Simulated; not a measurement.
# The AlAs/GaAs superlattice along [001]: levels across the interface

Wanted: how the levels line up in the AlAs/GaAs superlattice along [001].

Calculated with an electronic-structure code; DFT, LDA, plane-wave PAW, default files, scalar-relativistic.

## Step 1: The starting structure

The cell holds 16 atoms: 4 Al, 8 As and 4 Ga. Its edges and angles: a = 4.003 Å, b = 4.003 Å, c = 22.613 Å, α = 90.0°, β = 90.0°, γ = 90.0°. It derives from AlAs and GaAs. How the cell was made: superlattice; lower half AlAs; upper half GaAs; 8 atomic planes a side; in-plane lattice 5.6608 Å as the cubic edge. The structure's axis is c.

## Step 2: Relaxation

Atoms near a foreign or missing neighbour move off the ideal sites, so they are relaxed first.

File input.yaml:

```yaml
crystal:
  lattice:
    - [4.0027900669, 0.0, 0.0]
    - [0.0, 4.0027900669, 0.0]
    - [0.0, 0.0, 22.61338]
  atoms:
    - { symbol: Al, position: [0.0, 0.0, 0.0] }
    - { symbol: As, position: [0.5, 0.0, 0.062582418] }
    - { symbol: Al, position: [0.5, 0.5, 0.125164836] }
    - { symbol: As, position: [0.0, 0.5, 0.1877472541] }
    - { symbol: Al, position: [0.0, 0.0, 0.2503296721] }
    - { symbol: As, position: [0.5, 0.0, 0.3129120901] }
    - { symbol: Al, position: [0.5, 0.5, 0.3754945081] }
    - { symbol: As, position: [0.0, 0.5, 0.4380769261] }
    - { symbol: Ga, position: [0.0, 0.0, 0.5006593442] }
    - { symbol: As, position: [0.5, 0.0, 0.5630769261] }
    - { symbol: Ga, position: [0.5, 0.5, 0.6254945081] }
    - { symbol: As, position: [0.0, 0.5, 0.6879120901] }
    - { symbol: Ga, position: [0.0, 0.0, 0.7503296721] }
    - { symbol: As, position: [0.5, 0.0, 0.8127472541] }
    - { symbol: Ga, position: [0.5, 0.5, 0.875164836] }
    - { symbol: As, position: [0.0, 0.5, 0.937582418] }
kpoints:
  mp_grid: { grid: [6, 6, 1] }
scf:
  occupations: { method: fermi_dirac, width: 0.02 }
  n_extra_bands: 16
hamiltonian:
  xc: lda
  pseudopotentials: { kind: paw }
output:
  forces: true
relax:
  f_tol: 0.03
  max_steps: 40
  cell: { fix: [a, b, angles] }
```

Command:

```
$ dft run input.yaml --threads 4 --pin off --max-ram 10240MiB --backend cpu --events-out ev --progress --plain --runs-dir out
```

Numbers of over 12 decimals in the logs are rounded to 6 here.

Output:

```text
scf.n_extra_bands = 16 over 92 filled bands (N_el = 184.0): the run solves 108 bands
Engine: dft, aarch64-unknown-linux-gnu
Pseudopotentials: kind: paw
Pseudopotential: Al, paw, valence charge 3, recommended cutoff 420 eV (normal), Al.paw
Pseudopotential: As, paw, valence charge 15, recommended cutoff 420 eV (normal), As.paw
Pseudopotential: Ga, paw, valence charge 13, recommended cutoff 420 eV (normal), Ga.paw
Functional definition: SPW92
  exchange = slater_x
  correlation = pw_c
Crystal: 16 atoms, lattice volume = 362.319 Å³
Basis set: ecut = 420 eV, 7091 PW (Γ)
Bands: 108, of which v1, the nominal top of the filled ones, is band 92 counted from 1 (91 counted from 0)
Symmetry: 4 space group operations
Space group: Pmm2 (ITA 25), of the structure as read, at distance tolerance 7.1e-5 Å
k-points: 16 of 36
Non-local potential: Al, projectors of the file, l = 0: 2, l = 1: 2, l = 2: 1
Non-local potential: As, projectors of the file, l = 0: 2, l = 1: 2, l = 2: 3, l = 3: 1
Non-local potential: Ga, projectors of the file, l = 0: 2, l = 1: 2, l = 2: 3, l = 3: 1
PAW form: soft (Blöchl's): semilocal exchange-correlation on the pseudo side does not see the compensation charge
PAW frozen core: Al, regenerated for the run's functional, and the local potential with it (the file was generated under x = pbe(κ = 0.804, μ = 0.219515), c = pbe(β = 0.066725))
PAW frozen core: As, regenerated for the run's functional, and the local potential with it (the file was generated under x = pbe(κ = 0.804, μ = 0.219515), c = pbe(β = 0.066725))
PAW frozen core: Ga, regenerated for the run's functional, and the local potential with it (the file was generated under x = pbe(κ = 0.804, μ = 0.219515), c = pbe(β = 0.066725))
PAW one-centre angular grid: Al, 110 points (default); XC on 64 Gauss nodes
PAW one-centre angular grid: As, 590 points (default); XC on 64 Gauss nodes
PAW one-centre angular grid: Ga, 590 points (default); XC on 64 Gauss nodes
Initial density: superposition of atomic densities (neutral atoms: chi_scale 0, normalization atom), corrected by the library's trained network
Initial wavefunctions: pseudopotential atomic-orbital guess
Functional: x = slater, c = lda
SCF iter   1: F=—  HF=-55075.056917 eV  |F-HF|=—  |Δ(HF+E_count)|=         —  Δρ=4.50e-3  dr2=4.63e-2  ethr=1.77e-3  ⟨swp⟩=6.3  Hψ=6313  notcnv=0  defer=6
preconditioner: auto → Resta (q_TF=auto, 2.437 Å⁻¹)  ε∞=3.7  [insulator: Δε(μ)=0.894 eV  Ē_g=12.133 eV  σ=0.020 eV  W_gap=1.00  n_scr=96 (ndim 8)  ℏωp=19.9 eV  f_vac=0.038  D(μ)=0.00/eV (n_scr^D=0)  ε∞_Penn≈3.7]
SCF iter   2: F=—  HF=-55075.038964 eV  |F-HF|=—  |Δ(HF+E_count)|=   1.80e-2  Δρ=2.57e-3  dr2=1.33e-2  ethr=2.52e-5  ⟨swp⟩=3.0  Hψ=3584  notcnv=0  defer=144
SCF iter   3: F=—  HF=-55075.037586 eV  |F-HF|=—  |Δ(HF+E_count)|=   1.38e-3  Δρ=5.08e-4  dr2=1.58e-3  ethr=7.23e-6  ⟨swp⟩=2.0  Hψ=2139  notcnv=0  defer=144
SCF iter   4: F=—  HF=-55075.037334 eV  |F-HF|=—  |Δ(HF+E_count)|=   2.52e-4  Δρ=1.79e-4  dr2=3.51e-4  ethr=8.61e-7  ⟨swp⟩=2.0  Hψ=3060  notcnv=0  defer=144
SCF iter   5: F=—  HF=-55075.037284 eV  |F-HF|=—  |Δ(HF+E_count)|=   4.96e-5  Δρ=7.36e-5  dr2=2.81e-5  ethr=1.91e-7  ⟨swp⟩=2.0  Hψ=2416  notcnv=0  defer=144
SCF iter   6: F=—  HF=-55075.037368 eV  |F-HF|=—  |Δ(HF+E_count)|=   8.40e-5  Δρ=3.15e-5  dr2=1.71e-5  ethr=1.53e-8  ⟨swp⟩=2.0  Hψ=3097  notcnv=0  defer=144
SCF iter   7: F=—  HF=-55075.037366 eV  |F-HF|=—  |Δ(HF+E_count)|=   2.22e-6  Δρ=1.20e-5  dr2=4.89e-7  ethr=9.30e-9  ⟨swp⟩=2.0  Hψ=2416  notcnv=0  defer=144
SCF iter   8: F=—  HF=-55075.037366 eV  |F-HF|=—  |Δ(HF+E_count)|=   2.58e-8  Δρ=3.84e-6  dr2=6.23e-8  ethr=5.43e-11  ⟨swp⟩=4.1  Hψ=6212  notcnv=0
SCF iter   9: F=-55075.037366 eV  HF=-55075.037366 eV  |F-HF|=4.65e-9  |Δ(HF+E_count)|=   3.17e-8  Δρ=1.05e-6  dr2=3.13e-9  ethr=3.38e-11  ⟨swp⟩=4.0  Hψ=5897  notcnv=0
SCF 1 converged in 9 iterations: F = -55075.037366 eV  dr2 = 3.13e-9
  greatest PAW one-centre occupation: 0.999 electrons in one spin orbital (limit 2), on the As atom at site 11 (counted from 0), in its partial waves of l = 2
relax step   1: F+E_penalty+E_count = -55075.03736583 eV  Δ(F+E_penalty+E_count) = +0.000e0 eV  max|allowed force component| = 3.586e-2 eV/Å  Δτ_max = 0.0000 Å  P = -1.597 GPa  Ω = 362.319 Å³  fix = [a, b, alpha, beta, gamma]  reactions: a -1.556, b -1.555 GPa  (9 SCF iters, dr2 threshold 1.00e-7 eV, accepted)
Crystal: 16 atoms, lattice volume = 356.533 Å³
Basis set: ecut = 420 eV, 6987 PW (Γ)
Initial density: handed on by an earlier stage of this run
Initial wavefunctions: those handed on with the density
iter 1 solved again at ethr=3.86e-6 eV; its pass at ethr=3.10e-3 eV (dr2=7.10e-3 eV) is discarded
SCF iter   1: F=—  HF=-55075.070202 eV  |F-HF|=—  |Δ(HF+E_count)|=         —  Δρ=1.55e-3  dr2=7.20e-3  ethr=3.86e-6  ⟨swp⟩=3.2  Hψ=8762  notcnv=0
preconditioner: auto → Resta (q_TF=auto, 2.443 Å⁻¹)  ε∞=3.7  [insulator: Δε(μ)=1.002 eV  Ē_g=12.214 eV  σ=0.020 eV  W_gap=1.00  n_scr=96 (ndim 8)  ℏωp=20.1 eV  f_vac=0.022  D(μ)=0.00/eV (n_scr^D=0)  ε∞_Penn≈3.7]
SCF iter   2: F=—  HF=-55075.068913 eV  |F-HF|=—  |Δ(HF+E_count)|=   1.29e-3  Δρ=8.20e-4  dr2=2.12e-3  ethr=3.86e-6  ⟨swp⟩=1.9  Hψ=1873  notcnv=0
SCF iter   3: F=—  HF=-55075.068574 eV  |F-HF|=—  |Δ(HF+E_count)|=   3.39e-4  Δρ=2.87e-4  dr2=9.92e-4  ethr=1.15e-6  ⟨swp⟩=2.6  Hψ=2136  notcnv=0
SCF iter   4: F=—  HF=-55075.068542 eV  |F-HF|=—  |Δ(HF+E_count)|=   3.18e-5  Δρ=6.03e-5  dr2=1.81e-5  ethr=5.39e-7  ⟨swp⟩=1.9  Hψ=1865  notcnv=0
SCF iter   5: F=—  HF=-55075.068546 eV  |F-HF|=—  |Δ(HF+E_count)|=   3.63e-6  Δρ=2.33e-5  dr2=2.50e-6  ethr=9.86e-9  ⟨swp⟩=2.0  Hψ=2971  notcnv=0
SCF iter   6: F=-55075.068544 eV  HF=-55075.068544 eV  |F-HF|=4.90e-8  |Δ(HF+E_count)|=   1.61e-6  Δρ=8.93e-6  dr2=2.53e-7  ethr=8.70e-10  ⟨swp⟩=4.1  Hψ=6219  notcnv=0
SCF 2 converged in 6 iterations: F = -55075.068544 eV  dr2 = 2.53e-7
relax step   2: F+E_penalty+E_count = -55075.06854415 eV  Δ(F+E_penalty+E_count) = -3.118e-2 eV  max|allowed force component| = 9.984e-3 eV/Å  Δτ_max = 0.0184 Å  P = -0.473 GPa  Ω = 356.533 Å³  energy of the carried Pulay correction = +1.124e-3 eV  fix = [a, b, alpha, beta, gamma]  reactions: a -0.747, b -0.748 GPa  (6 SCF iters, dr2 threshold 1.60e-6 eV, accepted)
Crystal: 16 atoms, lattice volume = 356.779 Å³
iter 1 solved again at ethr=5.41e-8 eV; its pass at ethr=3.10e-3 eV (dr2=9.95e-5 eV) is discarded
SCF iter   1: F=—  HF=-55075.068555 eV  |F-HF|=—  |Δ(HF+E_count)|=         —  Δρ=2.32e-4  dr2=1.03e-4  ethr=5.41e-8  ⟨swp⟩=2.7  Hψ=6634  notcnv=0
preconditioner: auto → Resta (q_TF=auto, 2.443 Å⁻¹)  ε∞=3.7  [insulator: Δε(μ)=0.993 eV  Ē_g=12.202 eV  σ=0.020 eV  W_gap=1.00  n_scr=96 (ndim 8)  ℏωp=20.0 eV  f_vac=0.025  D(μ)=0.00/eV (n_scr^D=0)  ε∞_Penn≈3.7]
SCF iter   2: F=—  HF=-55075.068542 eV  |F-HF|=—  |Δ(HF+E_count)|=   1.29e-5  Δρ=1.17e-4  dr2=2.88e-5  ethr=5.41e-8  ⟨swp⟩=1.6  Hψ=1756  notcnv=0
SCF iter   3: F=—  HF=-55075.068532 eV  |F-HF|=—  |Δ(HF+E_count)|=   9.75e-6  Δρ=4.11e-5  dr2=1.28e-5  ethr=1.57e-8  ⟨swp⟩=1.8  Hψ=2179  notcnv=0
SCF iter   4: F=—  HF=-55075.068607 eV  |F-HF|=—  |Δ(HF+E_count)|=   7.51e-5  Δρ=6.39e-6  dr2=1.79e-7  ethr=6.95e-9  ⟨swp⟩=1.9  Hψ=1871  notcnv=0
SCF iter   5: F=—  HF=-55075.068607 eV  |F-HF|=—  |Δ(HF+E_count)|=   4.05e-9  Δρ=2.74e-6  dr2=2.29e-8  ethr=9.72e-11  ⟨swp⟩=2.0  Hψ=3183  notcnv=0
SCF iter   6: F=-55075.068607 eV  HF=-55075.068607 eV  |F-HF|=8.73e-10  |Δ(HF+E_count)|=   2.76e-8  Δρ=9.52e-7  dr2=3.11e-9  ethr=8.05e-12  ⟨swp⟩=4.4  Hψ=6138  notcnv=0
SCF 3 converged in 6 iterations: F = -55075.068607 eV  dr2 = 3.11e-9
relax step   3: F+E_penalty+E_count = -55075.06860722 eV  Δ(F+E_penalty+E_count) = -6.307e-5 eV  max|allowed force component| = 2.025e-3 eV/Å  Δτ_max = 0.0040 Å  P = -0.522 GPa  Ω = 356.779 Å³  energy of the carried Pulay correction = +1.076e-3 eV  fix = [a, b, alpha, beta, gamma]  reactions: a -0.783, b -0.783 GPa  (6 SCF iters, dr2 threshold 1.48e-8 eV, accepted)
Initial wavefunctions: pseudopotential atomic-orbital guess (no wavefunctions were taken with the density)
iter 1 solved again at ethr=2.02e-7 eV; its pass at ethr=3.10e-3 eV (dr2=3.72e-4 eV) is discarded
SCF iter   1: F=—  HF=-55075.067554 eV  |F-HF|=—  |Δ(HF+E_count)|=         —  Δρ=1.38e-5  dr2=1.58e-7  ethr=2.02e-7  ⟨swp⟩=3.1  Hψ=10203  notcnv=0
eigensolver tolerance schedule: the retry pair's looser diagonalisation over-reported the residual by 2361.05 of it (diagonalisation noise at 0.18 of the residual, at the tolerance the schedule requests for it); recorded, not acted on — ethr = c·dr2/N_el stays at c = 1.0e-1
SCF iter   2: F=—  HF=-55075.067630 eV  |F-HF|=—  |Δ(HF+E_count)|=   7.65e-5  Δρ=9.35e-6  dr2=1.19e-7  ethr=8.56e-11  ⟨swp⟩=3.0  Hψ=3750  notcnv=0
SCF iter   3: F=—  HF=-55075.067630 eV  |F-HF|=—  |Δ(HF+E_count)|=   9.78e-9  Δρ=3.06e-6  dr2=1.16e-8  ethr=6.48e-11  ⟨swp⟩=2.2  Hψ=2554  notcnv=0
SCF iter   4: F=—  HF=-55075.067630 eV  |F-HF|=—  |Δ(HF+E_count)|=   5.38e-9  Δρ=5.75e-7  dr2=1.52e-9  ethr=6.29e-12  ⟨swp⟩=2.0  Hψ=3009  notcnv=0
SCF iter   5: F=—  HF=-55075.067630 eV  |F-HF|=—  |Δ(HF+E_count)|=  4.44e-10  Δρ=2.47e-7  dr2=1.64e-10  ethr=1.00e-12  ⟨swp⟩=2.0  Hψ=2512  notcnv=0
SCF iter   6: F=-55075.067630 eV  HF=-55075.067630 eV  |F-HF|=2.18e-11  |Δ(HF+E_count)|=  8.73e-11  Δρ=1.11e-7  dr2=6.07e-11  ethr=1.00e-12  ⟨swp⟩=4.0  Hψ=5823  notcnv=0
SCF 4 converged in 6 iterations: F = -55075.067630 eV  dr2 = 6.07e-11
relax step   4: F+E_penalty+E_count = -55075.06763047 eV  Δ(F+E_penalty+E_count) = +9.767e-4 eV  max|allowed force component| = 2.061e-3 eV/Å  Δτ_max = 0.0000 Å  P = -0.524 GPa  Ω = 356.779 Å³  fix = [a, b, alpha, beta, gamma]  reactions: a -0.784, b -0.783 GPa  stress off target by 4.04e-3 GPa on what of the cell is left free  SCF on the basis re-selected at this cell (its energy is not comparable with the rows above)  (6 SCF iters)
basis re-selected at this cell: Δ(F+E_penalty+E_count) = +9.767e-4 eV, ΔP = -0.002 GPa vs the last step (what re-selecting the basis moved, of the pressure what is left beyond the Pulay correction that the steps carried, after the strain that the cell walked since its last selection, with what the two solves' SCF thresholds leave and, on support functions, any second-order correction that the steps lacked; it is no measure of the basis error at this ecutwfc). The dense FFT grid was sized anew with the basis: this SCF ran on 27×27×150 points, the steps before it on 27×27×160, so part of this shift can come from that change (see relax.cell in the input reference). [rest of the remark cut]
SCF converged after 6 iterations
Free energy (F): -55075.067630 eV
Harris-Foulkes:  -55075.067630 eV  (|F-HF|=2.18e-11)
Internal energy: -55075.067630 eV  (E = F + TS)
E sigma→0 (E₀):  -55075.067630 eV
Fermi energy:    7.743895 eV
--- Per-component energies (eV) ---
  E_band       = -2381.392341
  E_kinetic    = 1393.463464
  E_local      = -33299.841278  (includes V_loc(G=0)·N_el)
  E_nonlocal   = -3570.336562
  E_hartree    = 16974.222556
  E_xc         = -1066.822907
  E_vxc        = -991.786453  (∫ρ·V_xc dr)
  E_paw        = -23457.110254  (= ΣΔE_a)
  E_vpaw       = 138.663115  (= ΣTr[D̂ρ^β])
  E_aug_tail   = -0.000440  (compensation charges beyond the density's cutoff)
  E_ewald      = -12072.380836
  E_core_change = 23.738626  (= ΣΔE_core)
  E_smearing   = -0.000000  (= −TS)
  E_closure    = -0.000000  (closes the sum)
  Σ components = -55075.067630   (vs F -55075.067630, Δ=0.00e0)
--- Forces (eV/Å), atoms counted from 1 ---
  atom   1  Al     0.00000000     0.00000000    -0.00113535
  atom   2  As     0.00000000     0.00000000     0.00011219
  atom   3  Al     0.00000000     0.00000000     0.00058475
  atom   4  As     0.00000000     0.00000000    -0.00005098
  atom   5  Al     0.00000000     0.00000000    -0.00092000
  atom   6  As     0.00000000     0.00000000    -0.00001691
  atom   7  Al     0.00000000     0.00000000     0.00206001
  atom   8  As     0.00000000     0.00000000     0.00019437
  atom   9  Ga     0.00000000     0.00000000     0.00010455
  atom  10  As     0.00000000     0.00000000    -0.00025152
  atom  11  Ga     0.00000000     0.00000000    -0.00043601
  atom  12  As     0.00000000     0.00000000     0.00008783
  atom  13  Ga     0.00000000     0.00000000     0.00037340
  atom  14  As     0.00000000     0.00000000     0.00005387
  atom  15  Ga     0.00000000     0.00000000    -0.00053385
  atom  16  As     0.00000000     0.00000000    -0.00024062
  max |Σ_I F_I| component: 1.43e-5 eV/Å
--- Stress (GPa, compression-positive) ---
       -0.783542       0.000000       0.000000
        0.000000      -0.783468       0.000000
        0.000000       0.000000      -0.004044
  P = ⅓ Tr σ = -0.5237 GPa (-5.237 kbar)
--- Relaxed structure (3 steps of the walk, 3 accepted, 1 SCFs on fresh bases) ---
  F+E_penalty+E_count = -55075.06763047 eV   max|allowed force component| = 2.061e-3 eV/Å   (the final SCF, on the basis selected at the relaxed cell)
  cell:  # Å, volume = 356.7786 Å³
    - [4.0027900669, 0.0, 0.0]
    - [0.0, 4.0027900669, 0.0]
    - [0.0, 0.0, 22.267586]
  atoms:
    - { symbol: Al, position: [0.0, 0.0, -0.000481036] }
    - { symbol: As, position: [0.5, 0.0, 0.062264] }
    - { symbol: Al, position: [0.5, 0.5, 0.125045] }
    - { symbol: As, position: [0.0, 0.5, 0.187829] }
    - { symbol: Al, position: [0.0, 0.0, 0.250614] }
    - { symbol: As, position: [0.5, 0.0, 0.313392] }
    - { symbol: Al, position: [0.5, 0.5, 0.376135] }
    - { symbol: As, position: [0.0, 0.5, 0.438685] }
    - { symbol: Ga, position: [0.0, 0.0, 0.501161] }
    - { symbol: As, position: [0.5, 0.0, 0.563408] }
    - { symbol: Ga, position: [0.5, 0.5, 0.625606] }
    - { symbol: As, position: [0.0, 0.5, 0.687831] }
    - { symbol: Ga, position: [0.0, 0.0, 0.750056] }
    - { symbol: As, position: [0.5, 0.0, 0.812255] }
    - { symbol: Ga, position: [0.5, 0.5, 0.874501] }
    - { symbol: As, position: [0.0, 0.5, 0.936974] }
```

Wall time 65 s (4 threads of Arm Neoverse V1, shared host); peak memory 1.2 GiB.

Relaxation path:

| step | energy less that of the first step (eV) | largest force component (eV/Å) | pressure (GPa) | volume (Å³) |
| --- | --- | --- | --- | --- |
| 1 | 0.0000 | 0.0359 | -1.60 | 362.32 |
| 2 | -0.0312 | 0.0100 | -0.47 | 356.53 |
| 3 | -0.0312 | 0.0020 | -0.52 | 356.78 |
| 4* | -0.0303 | 0.0021 | -0.52 | 356.78 |

Relaxation steps marked * repeat the geometry before them on a plane-wave basis chosen anew for their cell, so energy and pressure can jump there.

The run keeps the 4 symmetry operations that it works with, so distortions that break them were not tested.

| cell as run | before | after | change |
| --- | --- | --- | --- |
| a (Å) | 4.003 | 4.003 | +0.0 % |
| b (Å) | 4.003 | 4.003 | +0.0 % |
| c (Å) | 22.613 | 22.268 | -1.5 % |
| volume (Å³/atom) | 22.64 | 22.30 | -1.5 % |

The atoms that moved most (Å, as changes of fractional coordinates times the final cell):

| atom | dx | dy | dz | length |
| --- | --- | --- | --- | --- |
| Ga15 | 0.000 | 0.000 | -0.015 | 0.015 |
| Al7 | 0.000 | 0.000 | 0.014 | 0.014 |
| As16 | 0.000 | 0.000 | -0.014 | 0.014 |
| As8 | 0.000 | 0.000 | 0.014 | 0.014 |
| Ga9 | 0.000 | 0.000 | 0.011 | 0.011 |
| As14 | 0.000 | 0.000 | -0.011 | 0.011 |
| Al1 | 0.000 | 0.000 | -0.011 | 0.011 |
| As6 | 0.000 | 0.000 | 0.011 | 0.011 |

This step gave:

| Quantity | Value |
| --- | --- |
| free energy | -55075.0676 eV |
| Fermi energy | 7.744 eV |
| gap by band count | 0.9930 eV |
| symmetry operations | 4 |
| pressure | -0.5237 GPa |

The relaxation ends with a largest force component of 0.0021 eV/Å.

[end of part 1 of 4]

[Logs are printed without paths, hosts, clocks, repeated set-up lines and the standing remarks that a program may print on its own settings, such as how far it seeks lower states.]

[Hosts, paths, dates, database ids (printed as entryN), source tags and the programs' standing remarks are cut or masked in the printed files.]

[Maps of the electrostatic potential energy from the program leave out the sawtooth potential of an applied field or a dipole correction, so their vacuum need not be flat; work functions include it.]
